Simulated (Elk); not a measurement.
# Stoner criterion and energy of ferromagnetic polarisation in CaMn₂Bi₂ from the exchange splitting of the Mn d band

CaMn₂Bi₂ is a trigonal layered crystal in which the Mn atoms form corrugated honeycomb nets. Must a calculation for such a compound allow for magnetic moments, and how much energy is lost if it does not? The Stoner model answers both questions from an exchange splitting, a density of states and a moment. We treat the parallel arrangement of the moments, although experiments report antiferromagnetic order. The energy sought is therefore that of forming parallel moments in an unpolarised crystal, and not the much smaller energy that separates one arrangement of existing moments from another.

## Exchange energy and splitting

Let an atom hold n↑ majority and n↓ minority d electrons, with n = n↑ + n↓ and m = n↑ − n↓. With the spin factor 2, m is also the moment in μB. In the mean-field approximation, with one parameter I for all d orbitals, the interaction that depends on spin is

I n↑n↓ = In²/4 − Im²/4.

If n stays fixed while the moment grows, only the second term changes, and the exchange energy per atom is −Im²/4. The level shifts are the derivatives of the interaction with respect to the occupations:

∂(I n↑n↓)/∂n↑ = I n↓ = In/2 − Im/2

∂(I n↑n↓)/∂n↓ = I n↑ = In/2 + Im/2

The majority levels go down by Im/2 and the minority levels go up by as much, so that

Δ = ε↓ − ε↑ = Im.

For a cell of total moment M we sum over the atoms and define a parameter of the cell:

E_x = −(I/4) Σmᵢ² = −I_cell M²/4, with I_cell = I Σmᵢ²/M².

This assumes that the atomic moments keep their proportion to M as it grows. Moment outside the atomic spheres counts in M but adds nothing to the exchange energy.

## Kinetic cost

Let N be the unpolarised density of states at the Fermi level for both spins, hence N/2 for each. We take it as constant over a small energy δ. Majority states are filled up to δ above the Fermi level, and minority states are emptied down to δ below it. The moment is

M = (N/2)δ + (N/2)δ = Nδ,

and the cost, with energies counted from the Fermi level, is

T = ∫₀^δ (N/2) ε dε − ∫₋δ^0 (N/2) ε dε = Nδ²/4 + Nδ²/4 = M²/(2N).

## Landau form

Reversing all spins leaves the energy unchanged, so only even powers of M occur. Stopping at the fourth, we have

E = aM² + bM⁴, with a = 1/(2N) − I_cell/4.

The unpolarised state is unstable when a < 0, which is the Stoner criterion

I_cell N/2 > 1.

For b > 0 the minimum follows from

2aM₀ + 4bM₀³ = 0, hence bM₀² = −a/2,

and the energy there is

E₀ = aM₀² + (bM₀²)M₀² = aM₀²/2.

If M₀ is known, b is not needed.

## The numbers for CaMn₂Bi₂

All inputs are computed with the PBE functional. The band energies ε↑ and ε↓ are centres of gravity of the Mn d density of states.

| quantity | symbol | value | unit | origin |
| --- | --- | --- | --- | --- |
| centre of gravity of the majority Mn d density of states, from the Fermi level | ε_↑ | −2.61 | eV | computed [1] |
| the same for the minority states | ε_↓ | 1.09 | eV | computed [2] |
| moment in the Mn sphere | m | 4.13 | μB | computed [3] |
| moment of the cell | M | 9.12 | μB | computed [3] |
| sum of squared moments over the spheres that carry the main moments | Σm_i^2 | 34.1 | μB² | computed [3] |
| density of states at the Fermi level without spin polarisation, both spins | N | 16.13 | states/eV per cell | computed [4] |
| the same in the ferromagnetic state | N_F | 4.214 | states/eV per cell | computed [3] |

[1] Computed: Elk, PBE, k mesh 8×8×4, smearing 0.05 eV, sphere-projected density of states, first moment over the printed window.

[2] Computed: Elk, PBE, k mesh 8×8×4, smearing 0.05 eV, sphere-projected density of states.

[3] Computed: Elk, PBE, k mesh 8×8×4, smearing 0.05 eV, all-electron, collinear.

[4] Computed: Elk, PBE, k mesh 8×8×4, smearing 0.05 eV, all-electron, no spin polarisation.

The exchange splitting is

Δ = ε↓ − ε↑ = 1.09 eV − (−2.61 eV) = 3.70 eV.

Division by the moment in the Mn sphere gives the atomic Stoner parameter, in eV per μB:

I = Δ/m = 3.70/4.13 = 0.896 eV.

The parameter of the cell is

I_cell = I Σmᵢ²/M² = 0.896 × 34.1/9.12² = 0.367 eV.

With the density of states of the unpolarised crystal, the Stoner product is

I_cell N/2 = 0.367 × 16.13/2 = 2.96.

The criterion is met by a factor of nearly three, a margin that no likely error in I would remove. A calculation for this compound must therefore allow for moments. The test concerns a uniform polarisation and does not select the magnetic pattern.

The quadratic coefficient is

a = 1/(2N) − I_cell/4 = [1/(2 × 16.13) − 0.367/4] × 10³ = −60.8 meV/μB².

In the ferromagnetic state the density of states at the Fermi level has dropped from 16.13 to 4.214 states/eV per cell. With fewer states there, further moment costs more than the quadratic term says, as a positive b requires. With the computed moment of the cell as M₀,

E₀ = aM₀²/2 = −60.8 × 9.12²/2 = −2530 meV per cell.

The exchange part alone is

E_x = −I_cell M₀²/4 = −0.367 × 9.12²/4 × 10³ = −7630 meV per cell.

Since the kinetic cost is positive, this is the largest gain the model could allow with these inputs.

| step | symbol | value | unit |
| --- | --- | --- | --- |
| exchange splitting | Δ | 3.70 | eV |
| atomic Stoner parameter | I | 0.896 | eV |
| parameter of the cell | I_cell | 0.367 | eV |
| Stoner product | I_cellN/2 | 2.96 | – |
| quadratic coefficient | a | −60.8 | meV/μB² |
| energy of the ferromagnetic state less the unpolarised one, per cell | E_0 | −2530 | meV |
| exchange part alone | E_x | −7630 | meV |

## Weighing the estimate

The reference is the difference of the self-consistent PBE free energies with and without spin polarisation.

| quantity | by hand | reference | unit | hand value less reference |
| --- | --- | --- | --- | --- |
| energy gain per cell, Landau form | −2530 | −3210 (a) | meV | +680 (+21 %) |
| exchange part alone, a bound | −7630 | −3210 (b) | meV | −4420 (−138 %) |

(a) Full calculation: Elk, PBE, k mesh 8×8×4, smearing 0.05 eV, difference of self-consistent free energies with and without spin polarisation.

(b) Full calculation: Elk, PBE, k mesh 8×8×4, smearing 0.05 eV, the same difference.

The Landau form gives a gain that is too small by 680 meV, or 21 %. The computed gain lies well within the bound set by the exchange part alone, as it should. The moment and the splitting were taken from the same ferromagnetic state whose energy is the reference, so the comparison tests the energy expression and does not show that the model can predict the moment.

An obvious suspect is the use of a small-moment expansion close to saturation. Two Mn atoms with half-filled d shells could carry 10 μB, and the cell already has 9.12 μB. If the cost stayed moderate over much of the range and then rose more steeply than a fourth power, the gain would be larger. The effect can be sized by replacing bM⁴ with cM⁶. The minimum then requires

2aM₀ + 6cM₀⁵ = 0, hence cM₀⁴ = −a/3,

and the energy becomes

E₀ = aM₀² + (cM₀⁴)M₀² = (2/3)aM₀².

This gain is one third larger than the quartic one, while the reference is larger by a factor of 1.27. The near agreement is misleading, because it rests on a lower cost at the same exchange energy. In the full calculation, polarisation lowers the exchange-correlation energy by roughly 10 eV per cell, clearly more than E_x, and the other terms together cost more than the Landau form allows, not less.

On this division the estimate falls short through its exchange energy, which suggests that the value of I is too low. The division is not an exact match to the model, because the computed terms also include the rearrangement of charge that comes with the moments. The centres of gravity are taken over a finite window and include hybridised tails, which tends to reduce the splitting, in some metals by a fifth to a third. Because a is a difference of two terms, an error of ten per cent in I changes the gain by about fifteen per cent. An I larger by just under a fifth would close the gap by itself. The moment outside the spheres, which the model leaves out of the exchange energy, acts in the same direction.

Both questions are thus answered. A calculation for CaMn₂Bi₂ must allow for moments, and one that does not misses 3210 meV per cell relative to the ferromagnetic state in the full calculation, of which the Stoner model accounts for about four fifths.

Measured cost of this study's runs, whether or not they are used above (Elk, CaMn2Bi2, 5 atoms, k-mesh 8×8×4), all on 4 threads of Arm Neoverse N1, shared host:

| level | runs | wall time |
| --- | --- | --- |
| PBE, LAPW, spin-polarised | 2 | 3.4 to 11 min each |
| PBE, LAPW | 1 | 70 s |

[Starting structures of one or more of these runs were taken from the Materials Project.]
